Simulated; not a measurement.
# The substitutional impurity Sb_Si in SiC (F-43m) at charge +1, part 2 of 2

One charge state (+1) of a substitutional impurity in SiC (F-43m), run in a cell of 54 host atoms with 1 Si taken out and 1 Sb put in.

Plane-wave PAW DFT, r2SCAN; relaxation and single points of a defect supercell at fixed charge in a uniform background.

So far: The starting structure; Relaxing the atoms, r2SCAN.

### Step 3. Levels and charges at this geometry

Level of this step: plane-wave PAW DFT, r2SCAN; single point of a charged defect supercell on the structure relaxed with r2SCAN; PAW set soft_1.

This run also reports how far each state near the gap is spread.

qp1.point/input.yaml

```yaml
crystal:
  checkpoint: "../qp1.relax.run"
  host: checkpoint
total_charge: 1
basis:
  ecutwfc: 500
  xc_grid: 2
hamiltonian:
  xc: r2scan
  pseudopotentials: { kind: paw, paw: { folder: soft_1 } }
kpoints:
  mp_grid: { grid: [2, 2, 2], shift: [0.5, 0.5, 0.5] }
scf:
  occupations: { method: fixed }
  max_iter: 60
output:
  forces: true
  eigenvalues: true
  charged_corrections:
    epsilon: 7.06
    static_epsilon: 10.43
    defect_position: [0.333333, 0.666667, 0.666667]
  eigenstates: { localisation: true }
  populations: true
  band_densities: [{ bands: [v1, v1] }, { bands: [c1, c1] }]
  write_density: true
  write_potential: true
  volumetric_format: npy
checkpoint:
  read: "../qp1.relax.run"
  write: "../qp1.point.run"
  compress: false
  write_wavefunctions: false
  write_every: 100000
```

On the command line:

```bash
$ dft run input.yaml --threads 4 --pin off --max-ram 7536MiB --backend cpu --events-out ev --progress --plain --runs-dir out
```

Numbers of over 12 decimals in the logs are rounded to 6 here.

Output:

```text
[...]
Warning: the atoms were moved onto the symmetric positions of the space group found under crystal.symmetry.tolerance 1.0e-5 (fractional; [...]
Warning: checkpoint.read: the run can stay near the saved state's solution: 29 site(s) moved relative to the saved geometry (max |Δs| = 6.293e-6 fractional); [...]
crystal.checkpoint: the structure is that of <dir>, a `relax` run, at its step 6: its result, under r2scan at a charge of 1 e; 54 atoms read, 0 with a starting moment; crystal.structure_sha256 for this input is
[...]
Crystal: 54 atoms, lattice volume = 558.142 Å³
Basis set: ecut = 500 eV, 14163 PW (Γ), exchange–correlation on 144×144×144 points (8 copies of the dense FFT grid, shifted against one another)
Bands: 167, of which v1, the nominal top of the filled ones, is band 113 counted from 1 (112 counted from 0)
Symmetry: 6 space group operations
[...]
k-points: 2 of 8 (time reversal used)
[...]
SCF iter   1: F=—  HF=-29933.407127 eV  |F-HF|=—  |Δ(HF+E_count)|=         —  Δρ=3.33e-6  dr2=3.84e-8  dr2_τ=5.09e-8  ethr=1.20e-7  ⟨swp⟩=4.0  Hψ=2181  notcnv=0  defer=103
eigensolver tolerance schedule: the retry pair's looser diagonalisation over-reported the residual by 7054.49 of it (diagonalisation noise at 0.38 of the residual, at the tolerance the schedule requests for it); [...]
[...]
SCF iter   2: F=—  HF=-29933.406883 eV  |F-HF|=—  |Δ(HF+E_count)|=   2.44e-4  Δρ=2.06e-6  dr2=1.53e-8  dr2_τ=5.60e-10  ethr=1.70e-11  ⟨swp⟩=25.0  Hψ=3599  notcnv=0
SCF iter   3: F=-29933.406883 eV  HF=-29933.406883 eV  |F-HF|=1.66e-9  |Δ(HF+E_count)|=   6.39e-9  Δρ=8.68e-7  dr2=2.79e-9  dr2_τ=1.11e-10  ethr=6.76e-12  ⟨swp⟩=6.0  Hψ=1815  notcnv=0
SCF 1 converged in 3 iterations: F = -29933.406883 eV  dr2 = 2.79e-9
[...]
SCF converged after 3 iterations
Free energy (F): -29933.406883 eV
[...]
Internal energy: -29933.406883 eV  (E = F + TS)
E sigma→0 (E₀):  -29933.406883 eV
Fermi energy:    9.641159 eV
[...]
--- Forces (eV/Å), atoms counted from 1 ---
  atom   1  Si     0.00124501    -0.00030918    -0.00030918
  atom   2  C      0.00065135     0.00043220     0.00043220
  [... 15 atoms left out ...]
  atom  18  C     -0.00745632     0.00036482     0.00036482
  [... 2 atoms left out ...]
  atom  21  Si    -0.00116388    -0.00176685     0.00116713
  [... 1 atom left out ...]
  atom  23  Si    -0.00148601    -0.00190174    -0.00148601
  [... 6 atoms left out ...]
  atom  30  C      0.00036482    -0.00745632     0.00036482
  [... 3 atoms left out ...]
  atom  34  C      0.00036482     0.00036482    -0.00745632
  atom  35  Sb    -0.00097672    -0.00097672    -0.00097672
  atom  36  C      0.00699924     0.00699924     0.00699924
  [... 10 atoms left out ...]
  atom  47  Si    -0.00176685     0.00116713    -0.00116388
  [... 3 atoms left out ...]
  atom  51  Si    -0.00176685    -0.00116388     0.00116713
  [... 1 atom left out ...]
  atom  53  Si    -0.00190174    -0.00148601    -0.00148601
  [... 1 atom left out ...]
  max |Σ_I F_I| component: 7.90e-4 eV/Å
--- Charged-cell corrections in eV (Makov–Payne, q = +1.000 e, ε = 7.060 of the electrons, 10.430 with the ions) ---
[...]
E_corr1          = +0.357746  (monopole, q²α_M/2εL)
  F Makov-Payne    = n/a  (the rows are of the electrons' constant alone; dft place-levels tells what screens the charge)
[...]
--- Band table (eV) ---
[...]
--- Löwdin populations: 54 sites ---
  site symbol       q [e]
     0     Si      2.9362
     1      C      4.9626
  [... 15 atoms left out ...]
    17      C      4.9792
  [... 2 atoms left out ...]
    20     Si      2.9358
  [... 1 atom left out ...]
    22     Si      2.9358
  [... 6 atoms left out ...]
    29      C      4.9792
  [... 3 atoms left out ...]
    33      C      4.9792
    34     Sb     13.4105
    35      C      4.9785
  [... 10 atoms left out ...]
    46     Si      2.9358
  [... 3 atoms left out ...]
    50     Si      2.9358
  [... 1 atom left out ...]
    52     Si      2.9358
  [... 1 atom left out ...]
  spilling = 0.009540 (of n_electrons = 226.000000)
--- Band densities, each state counted as filled ---
  window                                       electrons  max residual (eV)  cut levels
  bands: [v1, v1]                               2.000000             1.6e-9           1
  bands: [c1, c1]                               2.000000             8.0e-5           0
```

Wall time 27 s (4 threads of Intel Xeon Platinum 8259CL at 2.50GHz (Skylake/Cascade Lake), shared host); peak memory 1.7 GiB; 99 s of CPU time.

States next to the filling edge at the first k-point, on the run's own zero (eigenstates.tsv). The participation number counts the atoms that a state is spread over, of 54; bands count from 0.

```tsv
spin	band	energy (eV)	occupation	participation	largest share on	share
both	107	8.894	2.00	37.2	C16	0.06
both	108	8.988	2.00	41.5	C38	0.04
both	109	9.106	2.00	41.8	C50	0.04
both	110	9.106	2.00	41.8	C10	0.04
both	111	9.641	2.00	40.7	C40	0.03
both	112	9.641	2.00	40.7	C44	0.03
both	113	12.507	0.00	49.2	Sb35	0.04
both	114	12.585	0.00	50.0	Sb35	0.03
both	115	12.585	0.00	50.0	Sb35	0.03
both	116	13.239	0.00	47.8	Sb35	0.05
both	117	13.336	0.00	50.0	Sb35	0.04
```

Under r2SCAN at the first k-point of a 2×2×2 shifted mesh, the highest filled state is spread over 41 of 54 atoms, and the lowest empty one, 2.87 eV above it, is spread over 49 of 54 atoms.

Löwdin populations of the atoms near the centre, and their excess over far atoms of the same element, which can also hold differences between inequivalent host sites (the log counts sites from 0):

```tsv
atom	distance from the centre (Å)	electrons	excess
Sb35	0.00	13.411	-
C34	2.04	4.979	0.012
C36	2.05	4.978	0.012
C30	2.05	4.979	0.012
C18	2.05	4.979	0.012
Si53	3.12	2.936	0.003
Si51	3.12	2.936	0.003
Si47	3.12	2.936	0.003
```

Smooth density of the highest filled band in the ac plane at fractional y = 0.667, through the centre, with atoms of Si and Sb within 0.45 Å of it.

Values in units of 1e-2 Å⁻³, 13 rows by 16 columns, each cell a mean:
```
0.3 0.1 0.1 0.1 0.1 0.2 0.2 0.1 0.1 0.1 0.2 0.3 0.1 0.1 0.1 0.1
0.8 0.7 0.2 0.0 0.0 0.3 0.8 0.5 0.1 0.0 0.3 1.0 0.7 0.2 0.0 0.2
0.4 1.0 0.7 0.2 0.1 0.1 0.5 1.1 0.7 0.2 0.1 0.7 1.4 0.9 0.2 0.1
0.0 0.2 0.6 0.4 0.2 0.2 0.0 0.4 0.8 0.5 0.1 0.1 0.4 1.0 0.7 0.1
0.1 0.1 0.1 0.2 0.1 0.3 0.2 0.0 0.1 0.2 0.1 0.1 0.1 0.2 0.3 0.1
0.7 0.6 0.1 0.0 0.0 0.2 0.3 0.2 0.0 0.0 0.3 0.7 0.4 0.1 0.0 0.1
0.6 1.4 0.9 0.2 0.0 0.2 0.6 0.6 0.2 0.1 0.2 0.9 1.4 0.6 0.1 0.1
0.1 0.5 1.4 0.9 0.2 0.1 0.2 1.0 0.9 0.3 0.1 0.2 1.0 1.3 0.6 0.1
0.1 0.1 0.3 0.5 0.3 0.1 0.1 0.2 0.6 0.4 0.1 0.1 0.1 0.4 0.5 0.1
0.4 0.3 0.1 0.1 0.1 0.3 0.4 0.1 0.1 0.1 0.2 0.5 0.2 0.1 0.1 0.1
0.7 1.2 0.5 0.1 0.1 0.4 1.1 0.8 0.2 0.0 0.3 1.0 1.0 0.3 0.1 0.1
0.2 1.1 1.5 0.7 0.1 0.1 0.5 1.4 1.0 0.3 0.1 0.4 1.2 1.1 0.5 0.1
0.1 0.1 0.7 0.8 0.3 0.1 0.1 0.5 0.9 0.6 0.1 0.1 0.3 0.8 0.8 0.2
```
Columns run along a (9.2 Å), rows up along c (9.2 Å). Atoms in or near the plane, at fractional coordinates: Si at (0.00, 0.01), Si at (0.00, 0.33), Si at (0.00, 0.67), Si at (0.33, 0.01), Si at (0.33, 0.33), Sb at (0.33, 0.67), Si at (0.67, 0.00), Si at (0.67, 0.33), Si at (0.67, 0.67).

Smooth density of the lowest empty band in the ac plane at fractional y = 0.667, through the centre, with atoms of Si and Sb within 0.45 Å of it.

Ten steps, logarithmic in the rise over the least value, from '_' (0.09 × 1e-2 Å⁻³) to '@' (1.53 × 1e-2 Å⁻³), each cell a mean:
```
--++##%%##%%%%%%**--++****########==--**##**######**
++++##%%%%%%%%%%##++==**##########**==++############
++==**##%%%%%%%%##**--++**########**++==**########**
**++**####%%%%%%##**++++****######**++++++****####**
******##****####******##**++**####**++++++******##**
++++****++==++++====**####++==****++==++++++==++****
--::==++++++++####++==****++==--====--==++++========
..==****##%%####%%%%++++********++::--**########**--
--++##%%%%@@@@%%##%%**++######%%##++==##%%%%%%%%%%##
**==##%%@@@@@@@@%%##**++##%%%%%%%%##==**%%%%%%%%%%%%
**--++##%%@@@@@@@@##==++##%%%%%%%%##++==##%%%%%%%%%%
**==--**##%%@@@@%%##++++**##%%%%%%##++--++##########
++====++**##%%%%%%**++**######%%%%##++==++****####**
==--======++##%%##++==**##****####**==--==++==++****
::__--====----++++--::++**++==++**++::::==++==----==
..::==++******++::..==++****++++--::..++********++--
----****####%%%%**--++********##**==--##%%########**
++::++####%%%%%%%%++==**##########**==**%%%%%%%%%%##
**--==**##%%%%%%%%**--++**########**==++##%%%%%%%%##
**++==**##%%%%%%%%**==++****######**++==**##%%%%%%##
**++++++**##%%%%%%**++++******####**++++****##%%%%##
**========++##%%%%**++++++++++******++++++++++##%%##
--__--====----++++==--==++++==========++++++====++++
__==**********++--..==++++******==..--++********++--
```
Columns run along a (9.2 Å), rows up along c (9.2 Å). Atoms in or near the plane, at fractional coordinates: Si at (0.00, 0.01), Si at (0.00, 0.33), Si at (0.00, 0.67), Si at (0.33, 0.01), Si at (0.33, 0.33), Sb at (0.33, 0.67), Si at (0.67, 0.00), Si at (0.67, 0.33), Si at (0.67, 0.67).

Valence density in the ac plane at fractional y = 0.667, through the centre, with atoms of Si and Sb within 0.45 Å of it. It is the smooth field of the valence electrons, not physical close to the nuclei.

Values in e/Å³, 13 rows by 16 columns, each cell a mean:
```
 0  0  0  0  0  0  0  0  0  0  0  0  0  0  0  0
 1  1  0  0  0  0  1  0  0  0  0  1  1  0  0  0
 1  1  1  0  1  0  1  1  1  0  0  1  1  1  0  0
 0  1  1  1  4  6  2  1  1  0  0  1  1  1  1  0
 0  0  0  0  3 10  5  1  0  0  0  0  0  0  0  0
 1  1  0  0  0  1  2  0  0  0  0  1  0  0  0  0
 1  1  1  0  0  0  1  1  0  0  0  1  1  0  0  0
 1  1  1  1  0  0  1  1  1  0  0  1  1  1  1  0
 0  0  0  0  0  0  0  0  0  0  0  0  0  0  0  0
 0  0  0  0  0  0  0  0  0  0  0  0  0  0  0  0
 1  1  0  0  0  0  1  1  0  0  0  1  1  0  0  0
 1  1  1  1  0  0  1  1  1  0  0  1  1  1  0  0
 0  1  1  1  0  0  1  1  1  0  0  0  1  1  1  0
```
Columns run along a (9.2 Å), rows up along c (9.2 Å). Atoms in or near the plane, at fractional coordinates: Si at (0.00, 0.01), Si at (0.00, 0.33), Si at (0.00, 0.67), Si at (0.33, 0.01), Si at (0.33, 0.33), Sb at (0.33, 0.67), Si at (0.67, 0.00), Si at (0.67, 0.33), Si at (0.67, 0.67).

From the caveats of place-levels on the r2SCAN run of this state at a 2×2×2 shifted mesh, each cut to its opening words:

- charge +1: it parts from the run at its places by a charge that spreads by about 3.1 Å along one vector (1.3 Å or more is wide), by its potential at epsilon 7.06, taken [...]
- charge +1: its alignment with the host at atomic sites is doubtful: the mean over the far sites moves by +0.0534 eV from their farther parts to their nearer, more than [...]

### Step 4. What came out

```
charge                                                                 : +1
total moment                                                           : none, the run has no spin polarisation
energy gained in the first finished relaxation of this state as set up : 3.31 eV, from the randomly displaced start
largest displacement from the ideal sites                              : 0.16 Å
neighbours of Sb35                                                     : C 2.05, C 2.05, C 2.05, C 2.05, Si 3.12, Si 3.12, Si 3.12, Si 3.12, Si 3.12, Si 3.12, Si 3.12, Si 3.12, Si 3.12, Si 3.13 Å
move of Sb35 off its site                                              : 0.00 Å
highest filled state at the first k-point                              : spread over 41 of 54 atoms
lowest empty state at the first k-point                                : 2.87 eV above it, spread over 49 of 54 atoms
```

In words: At charge +1 the cell relaxes by 3.31 eV from its start (a figure that depends in part on that start) in its first finished relaxation; after the last one (r2SCAN) atoms stand up to 0.16 Å from the ideal sites; at the first k-point the highest filled state is spread over 41 of 54 atoms and the lowest empty one lies 2.87 eV above it. place-levels (r2SCAN) holds charge +1 at 0 μB, and puts (+1/0) at 1.76 eV (with band filling) (no change of the lowest state) above the valence top, with a gap of 1.71 eV. The energy fell by 3.315 eV from the randomly displaced start; against the sites as typed, C36 ends farthest off, by 0.16 Å, once the mean shift is taken out. Against a neutral run at the same places, place-levels reads the difference in charge as wide (3.05 Å where it is widest against the cell, wide from 1.31 Å); the carrier so read can be that of either run. Keep in mind: r2SCAN makes the gap too small and tends to spread out bound carriers; spin–orbit coupling, which can matter with heavy atoms, is left out.

[Logs are printed without paths, hosts, clocks, repeated set-up lines and the standing remarks that a program may print on its own settings, such as how far it seeks lower states.]

[Hosts, paths, dates, database ids (printed as entryN), source tags and the programs' standing remarks are cut or masked in the printed files.]

[A defect's name tells the site on which it was built; relaxed atoms can leave that site.]

[For some hosts the program warned that the k-mesh of the response run may be too coarse for force constants and the static dielectric constant; such warnings are not shown here.]
